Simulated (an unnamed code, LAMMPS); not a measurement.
# Structural relaxation of glassy 74P2O5-13Na2O-13CaO (mol %) (134 atoms)

Wanted: the relaxed structure of glassy 74P2O5-13Na2O-13CaO (mol %) (134 atoms) and its electronic structure.

Main program and level: unnamed code; Kohn-Sham DFT, revPBE, PAW (set soft_2), plane waves.

**1. Starting point**

The cell holds 134 atoms: 34 P, 6 Na, 3 Ca and 91 O. Its edges and angles: a = 12.338 Å, b = 12.338 Å, c = 12.338 Å, α = 90.0°, β = 90.0°, γ = 90.0°. 134 atoms (34 P, 6 Na, 3 Ca, 91 O) placed at random at 2.45 g/cm³, melted at 4000 K for 10 ps at fixed volume with the Morse and Coulomb pair potential with partial charges (Pedone, Malavasi, Menziani, Cormack and Segre, J. Phys. Chem. B 110, 11780 (2006)). Quenched from 4000 K to 300 K at 500 K/ps and fixed volume, held 10 ps at zero pressure.

What the set-up can't give: The quench rate of 500 K/ps is many orders above laboratory rates, so the cell is likely richer in defects and strain than a real sample. The starting topology of bonds comes from the classical model. Sampling is at Γ alone, for a cell whose shortest periodic width is 12 Å.

**2. How the cell was made**

A classical potential supplies the starting structure, since it reaches far longer times than DFT.

This step: classical MD, Morse and Coulomb pair potential with partial charges (Pedone, Malavasi, Menziani, Cormack and Segre, J. Phys. Chem. B 110, 11780 (2006)) (LAMMPS 22 Jul 2025 - Update 4).

The input, in.lmp:

```
# melt-quench of P34Na6Ca3O91
units metal
atom_style charge
boundary p p p
region box block 0 12.3272 0 12.3272 0 12.3272
create_box 4 box
mass 1 30.9738   # P
mass 2 22.9898   # Na
mass 3 40.0780   # Ca
mass 4 15.9990   # O
create_atoms 1 random 34 716036 NULL overlap 1.5 maxtry 2000
create_atoms 2 random 6 716043 NULL overlap 1.5 maxtry 2000
create_atoms 3 random 3 716050 NULL overlap 1.5 maxtry 2000
create_atoms 4 random 91 716057 NULL overlap 1.5 maxtry 2000
pair_style hybrid/overlay pedone 5.5 coul/long 8.0
pair_coeff * * coul/long
pair_coeff 1 4 pedone 0.831326 2.585833 1.800790 1   # P-O
pair_coeff 2 4 pedone 0.023363 1.763867 3.006315 5   # Na-O
pair_coeff 3 4 pedone 0.030211 2.241334 2.923245 5   # Ca-O
pair_coeff 4 4 pedone 0.042395 1.379316 3.618701 22   # O-O
set type 1 charge 3
set type 2 charge 0.6
set type 3 charge 1.2
set type 4 charge -1.2
kspace_style pppm 1.0e-4
neigh_modify delay 0 every 1 check yes
thermo_style custom step time temp pe press density
thermo_modify norm yes
timestep 0.002
thermo 100
min_style cg
minimize 1e-4 1e-4 200 2000
reset_timestep 0
velocity all create 4000 716037 mom yes dist gaussian
# [... 11 lines left out ...]
fix md all nvt temp 4000 300 0.2
run 3700 post no
unfix md
thermo 1666
fix md all npt temp 300 300 0.2 iso 0 0 2
run 5000 post no
unfix md
write_dump all custom glass.dump id type xs ys zs modify sort id
```

Launch:

```console
$ lmp -in in.lmp -log none -nocite
```

Numbers of over 12 decimals in the logs are rounded to 6 here.

The log of the run:

```text
LAMMPS (22 Jul 2025 - Update 4)
Created orthogonal box = (0 0 0) to (12.3272 12.3272 12.3272)
Created 34 atoms
Created 6 atoms
Created 3 atoms
Created 91 atoms
PPPM initialization ...
  G vector (1/distance) = 0.39148752
  grid = 15 15 15
  estimated relative force accuracy = 4.8644519e-05
   Step          Time           Temp          PotEng         Press         Density
         0   0              0             -3.9448227      613100.24      2.4529849
       100   0.2            0             -20.650384     -12291.254      2.4529849
       103   0.206          0             -20.65735      -8976.182       2.4529849
Minimization stats:
  Stopping criterion = energy tolerance
  Energy initial, next-to-last, final =
     -3.94482265355583   -20.655381296275  -20.6573500842334
  Force two-norm initial, final = 426.25891 4.9484347
  Iterations, force evaluations = 103 151
   Step          Time           Temp          PotEng         Press         Density
         0   0              4000          -20.65735       30234.288      2.4529849
       500   1              1882.8722     -20.517036      9159.803       2.4529849
      1000   2              1899.3735     -20.547479      38364.752      2.4529849
   Step          Time           Temp          PotEng         Press         Density
      1000   2              1899.3735     -20.547479      38364.752      2.4529849
      1666   3.332          4386.9558     -20.231324      21323.99       2.4529849
      2499   4.998          3819.3854     -20.279238     -2143.3634      2.4529849
      3332   6.664          3935.7233     -20.169685      45096.312      2.4529849
      4165   8.33           3756.3082     -20.307208      51206.132      2.4529849
      4998   9.996          4260.8417     -20.282129      18510.56       2.4529849
[... 2 lines left out ...]
   Step          Time           Temp          PotEng         Press         Density
[... 12 lines left out ...]
   Step          Time           Temp          PotEng         Press         Density
[... 1 line left out ...]
      9996   19.992         314.53422     -20.825978     -12353.716      2.4608646
     11662   23.324         320.59        -20.822171     -6179.1729      2.4470123
     13328   26.656         285.06878     -20.825818     -6501.0552      2.456596
     14700   29.4           301.38125     -20.829015     -6097.5057      2.4463827
```

**3. Single point at the start**

A single point comes first, to see the forces before anything moves.

The input, input.yaml:

```yaml
crystal:
  lattice:
    - [12.33828, 0.0, 0.0]
    - [0.0, 12.33828, 0.0]
    - [0.0, 0.0, 12.33828]
  atoms:
    - { symbol: P, position: [0.35672, 0.94491, 0.26027] }
    - { symbol: P, position: [0.03565, 0.81944, 0.61874] }
    - { symbol: P, position: [0.18215, 0.7459, 0.05175] }
    - { symbol: P, position: [0.05956, 0.57152, 0.58981] }
    - { symbol: P, position: [0.11089, 0.02162, 0.26184] }
    - { symbol: P, position: [0.72711, 0.8576, 0.38014] }
    - { symbol: P, position: [0.57719, 0.80319, 0.18712] }
    - { symbol: P, position: [0.29837, 0.77278, 0.43912] }
    - { symbol: P, position: [0.50382, 0.56645, 0.17552] }
    - { symbol: P, position: [0.60897, 0.41284, 0.52398] }
    - { symbol: P, position: [0.55404, 0.38147, 0.79031] }
    - { symbol: P, position: [0.44119, 0.05476, 0.45835] }
    - { symbol: P, position: [0.3612, 0.34914, 0.45918] }
    - { symbol: P, position: [0.6721, 0.7387, 0.59608] }
    - { symbol: P, position: [0.42952, 0.72509, 0.64954] }
    - { symbol: P, position: [0.81424, 0.18733, 0.31096] }
    - { symbol: P, position: [0.47, 0.29462, 0.13022] }
    - { symbol: P, position: [0.98121, 0.84375, 0.37296] }
    - { symbol: P, position: [0.3894, 0.19134, 0.81956] }
    - { symbol: P, position: [0.09024, 0.55889, 0.18015] }
    - { symbol: P, position: [0.6659, 0.38675, 0.25469] }
    - { symbol: P, position: [0.88295, 0.52136, 0.31001] }
    - { symbol: P, position: [0.6626, 0.06028, 0.97492] }
    - { symbol: P, position: [0.0507, 0.03376, 0.01925] }
    - { symbol: P, position: [0.81126, 0.53695, 0.62266] }
    - { symbol: P, position: [0.44662, 0.55709, 0.9328] }
    - { symbol: P, position: [0.00333, 0.32275, 0.39491] }
    - { symbol: P, position: [0.29943, 0.55277, 0.32212] }
    - { symbol: P, position: [0.97596, 0.23936, 0.88644] }
    - { symbol: P, position: [0.0674, 0.33487, 0.08296] }
    - { symbol: P, position: [0.65975, 0.16107, 0.50674] }
    - { symbol: P, position: [0.84018, 0.89551, 0.03963] }
    [... 96 atom lines left out ...]
    - { symbol: O, position: [0.93119, 0.55776, 0.58448] }
    - { symbol: O, position: [0.17308, 0.74476, 0.92658] }
    - { symbol: O, position: [0.3703, 0.62845, 0.68986] }
    - { symbol: O, position: [0.85538, 0.27262, 0.8923] }
    - { symbol: O, position: [0.47907, 0.87034, 0.22905] }
    - { symbol: O, position: [0.8485, 0.61065, 0.38191] }
kpoints:
  mp_grid: { grid: [1, 1, 1] }
hamiltonian:
  xc: revpbe
scf:
  occupations: { method: fixed }
output:
  forces: true
  stress: true
  populations: true
  dos:
    method: { smearing: { sigma: 0.08 } }
    de: 0.1
    projected: { site_lists: { Ca: [Ca], Na: [Na], O: [O], P: [P] } }
  eigenvalues: true
```

Launch:

```console
$ dft run input.yaml --threads 4 --pin off --max-ram 8192MiB --backend cpu --events-out ev --progress --plain --runs-dir out
```

The log of the run:

```text
Engine: dft, aarch64-unknown-linux-gnu
Pseudopotentials: kind: paw
Pseudopotential: P, paw, valence charge 5, recommended cutoff 420 eV (normal), P.paw
Pseudopotential: Na, paw, valence charge 9, recommended cutoff 420 eV (normal), Na.paw
Pseudopotential: Ca, paw, valence charge 10, recommended cutoff 420 eV (normal), Ca.paw
Pseudopotential: O, paw, valence charge 6, recommended cutoff 420 eV (normal), O.paw
[... 5 lines on functional and potentials left out ...]
Crystal: 134 atoms, lattice volume = 1878.295 Å³
Basis set: ecut = 420 eV, 36785 PW (Γ), exchange–correlation on 180×180×180 points (8 copies of the dense FFT grid, shifted against one another)
Bands: 534, of which v1, the nominal top of the filled ones, is band 400 counted from 1 (399 counted from 0)
Symmetry: 1 space group operations
Space group: P1 (ITA 1), of the structure as read, at distance tolerance 1.2e-4 Å
k-points: 1
[... 13 lines on functional and potentials left out ...]
Initial density: superposition of atomic densities (neutral atoms: chi_scale 0, normalization atom), corrected by the library's trained network
Initial wavefunctions: pseudopotential atomic-orbital guess
Functional: x = revpbe(κ = 1.245, μ = 0.219515), c = pbe(β = 0.066725)
SCF iter   1: F=—  HF=-91936.379813 eV  |F-HF|=—  |Δ(HF+E_count)|=         —  Δρ=8.22e-3  dr2=1.77e0  ethr=1.77e-3  ⟨swp⟩=6.0  Hψ=2171  notcnv=0  defer=132
preconditioner: auto → Resta (q_TF=auto, 2.367 Å⁻¹)  ε∞=3.0  [insulator: Δε(μ)=1.399 eV  Ē_g=17.150 eV  n_scr=436 (ndim 8)  ℏωp=24.0 eV  f_vac=0.219  ε∞_Penn≈3.0]
SCF iter   2: F=—  HF=-91935.956683 eV  |F-HF|=—  |Δ(HF+E_count)|=   4.23e-1  Δρ=4.40e-3  dr2=2.83e-1  ethr=2.21e-4  ⟨swp⟩=3.0  Hψ=937  notcnv=0  defer=132
SCF iter   3: F=—  HF=-91935.903587 eV  |F-HF|=—  |Δ(HF+E_count)|=   5.31e-2  Δρ=1.70e-3  dr2=8.74e-2  ethr=3.54e-5  ⟨swp⟩=3.0  Hψ=900  notcnv=0  defer=132
SCF iter   4: F=—  HF=-91935.888226 eV  |F-HF|=—  |Δ(HF+E_count)|=   1.54e-2  Δρ=1.01e-3  dr2=1.89e-2  ethr=1.09e-5  ⟨swp⟩=3.0  Hψ=721  notcnv=0  defer=132
SCF iter   5: F=—  HF=-91935.887223 eV  |F-HF|=—  |Δ(HF+E_count)|=   1.00e-3  Δρ=4.81e-4  dr2=6.02e-3  ethr=2.37e-6  ⟨swp⟩=3.0  Hψ=985  notcnv=0  defer=132
SCF iter   6: F=—  HF=-91935.886621 eV  |F-HF|=—  |Δ(HF+E_count)|=   6.02e-4  Δρ=1.91e-4  dr2=7.63e-4  ethr=7.53e-7  ⟨swp⟩=3.0  Hψ=699  notcnv=0  defer=132
SCF iter   7: F=—  HF=-91935.886688 eV  |F-HF|=—  |Δ(HF+E_count)|=   6.74e-5  Δρ=9.93e-5  dr2=2.62e-4  ethr=9.53e-8  ⟨swp⟩=3.0  Hψ=837  notcnv=0  defer=131
SCF iter   8: F=—  HF=-91935.886730 eV  |F-HF|=—  |Δ(HF+E_count)|=   4.15e-5  Δρ=4.72e-5  dr2=5.05e-5  ethr=3.27e-8  ⟨swp⟩=3.0  Hψ=694  notcnv=0  defer=131
SCF iter   9: F=—  HF=-91935.891733 eV  |F-HF|=—  |Δ(HF+E_count)|=   5.00e-3  Δρ=1.33e-5  dr2=4.84e-6  ethr=6.31e-9  ⟨swp⟩=3.0  Hψ=926  notcnv=0  defer=131
SCF iter  10: F=—  HF=-91935.891735 eV  |F-HF|=—  |Δ(HF+E_count)|=   1.67e-6  Δρ=6.04e-6  dr2=6.48e-7  ethr=6.04e-10  ⟨swp⟩=3.0  Hψ=719  notcnv=0  defer=131
SCF iter  11: F=—  HF=-91935.891735 eV  |F-HF|=—  |Δ(HF+E_count)|=   6.94e-8  Δρ=2.33e-6  dr2=1.02e-7  ethr=8.10e-11  ⟨swp⟩=3.0  Hψ=799  notcnv=0  defer=131
SCF iter  12: F=-91935.891735 eV  HF=-91935.891735 eV  |F-HF|=6.27e-9  |Δ(HF+E_count)|=   7.10e-9  Δρ=9.53e-7  dr2=1.49e-8  ethr=1.25e-11  ⟨swp⟩=24.0  Hψ=4503  notcnv=0
SCF 1 converged in 12 iterations: F = -91935.891735 eV  dr2 = 1.49e-8
  greatest PAW one-centre occupation: 0.999 electrons in one spin orbital (limit 2), on the Na atom at site 37 (counted from 0), in its partial waves of l = 0
SCF converged after 12 iterations
Free energy (F): -91935.891735 eV
Harris-Foulkes:  -91935.891735 eV  (|F-HF|=6.27e-9)
Internal energy: -91935.891735 eV  (E = F + TS)
E sigma→0 (E₀):  -91935.891735 eV
Fermi energy:    4.884898 eV
--- Per-component energies (eV) ---
  E_band       = -5689.569475
  E_kinetic    = 20450.818728
  E_local      = -67320.077119  (includes V_loc(G=0)·N_el)
  E_nonlocal   = 6204.125785
  E_hartree    = 25246.981586
  E_xc         = -9556.053307
  E_vxc        = -11556.042806  (∫ρ·V_xc dr)
  E_paw        = -38138.166968  (= ΣΔE_a)
  E_vpaw       = -3962.591805  (= ΣTr[D̂ρ^β])
  E_aug_tail   = 0.228850  (compensation charges beyond the density's cutoff)
  E_ewald      = -28821.324096
  E_core_change = -2.425197  (= ΣΔE_core)
  E_smearing   = -0.000000  (= −TS)
  E_closure    = -0.000000  (closes the sum)
  Σ components = -91935.891735   (vs F -91935.891735, Δ=0.00e0)
--- Forces (eV/Å), atoms counted from 1 ---
  atom   1  P      0.42778645     0.11621704    -0.32330938
  atom   2  P     -1.87717932     0.04121367     1.73225029
  atom   3  P      2.68140570     6.74547209    -1.99432221
  atom   4  P     -0.19730840     0.47206646    -5.03853398
  atom   5  P      0.16686975     1.44258766     0.33184174
  atom   6  P     -0.52322991     4.99012163     0.54024778
  atom   7  P     -0.31789852     5.33311151    -1.02663182
  atom   8  P     -3.89701265     4.40005932     3.36696884
  atom   9  P      0.74997481    -1.44823749    -0.14087950
  atom  10  P     -1.81131560     3.45106948    -3.49634585
  atom  11  P      0.73927205    -0.63907256    -1.27828015
  atom  12  P     -1.10507119    -2.90415954     5.78640975
  atom  13  P      3.58324360    -4.62111136     0.57207775
  atom  14  P     -1.63365104     2.13053056     0.22931954
[...]
atom 133  O      0.12647260    -0.37507210     0.18112789
  atom 134  O      0.26831666     0.36963205    -0.93813544
  max |Σ_I F_I| component: 3.45e-5 eV/Å
--- Stress (GPa, compression-positive) ---
        2.649592       0.168797       0.046585
        0.168798       6.618934      -0.163736
        0.046584      -0.163738       3.941721
  P = ⅓ Tr σ = 4.4034 GPa (44.034 kbar)
--- Band table (eV) ---
  k-point 0: bands = ["-48.0051", "-47.9826", "-46.9611", "-46.8404", [... 518 levels ...], "12.9289", "12.9720", "13.0089", "13.0569", "13.0649", "13.0870", "13.0998", "13.1219", "13.1782", "13.2192", "13.2509", "13.2708"]
--- Löwdin populations: 134 sites ---
  site symbol       q [e]
     0      P      2.7738
     1      P      2.8159
     2      P      2.8498
[...]
133      O      6.7955
  spilling = 0.017129 (of n_electrons = 800.000000)
```

It took 57 s on 4 threads of Arm Neoverse V2, shared host; peak memory 2.9 GiB; 3.7 min of CPU time.

In the SCF lines HF is the Harris–Foulkes energy and dr2 the Hartree energy of the density residual, in eV; the loop may stop once dr2 is under the threshold and the program's other checks hold. Hψ counts applications of the Hamiltonian.

Numbers from this run:

```
free energy                                      : -91935.8917 eV
free energy per atom                             : -686.0887 eV/atom
SCF cycles                                       : 12
pressure                                         : 4.403 GPa
r.m.s. force component                           : 1.774 eV/Å
longest force                                    : 7.528 eV/Å
Fermi energy                                     : 4.885 eV
gap (highest filled to lowest empty level) : 0.2988 eV
spilling of the projection                       : 0.01713
```

The r.m.s. force component of 1.8 eV/Å and the pressure of 4.4 GPa set the starting point.

Length of the force by element:

```tsv
element	coordination	atoms	mean length of the force (eV/Å)	spread	least	most
Ca	all	3	2.14	0.561	1.48	2.85
Na	all	6	0.694	0.294	0.183	1.10
O	all	91	2.03	1.31	0.361	7.01
P	all	34	4.19	1.88	0.549	7.53
```

[end of part 1 of 3]

[Logs are printed without paths, hosts, clocks, repeated set-up lines and the standing remarks that a program may print on its own settings, such as how far it seeks lower states.]

[Hosts, paths, dates, database ids (printed as entryN), source tags and the programs' standing remarks are cut or masked in the printed files.]
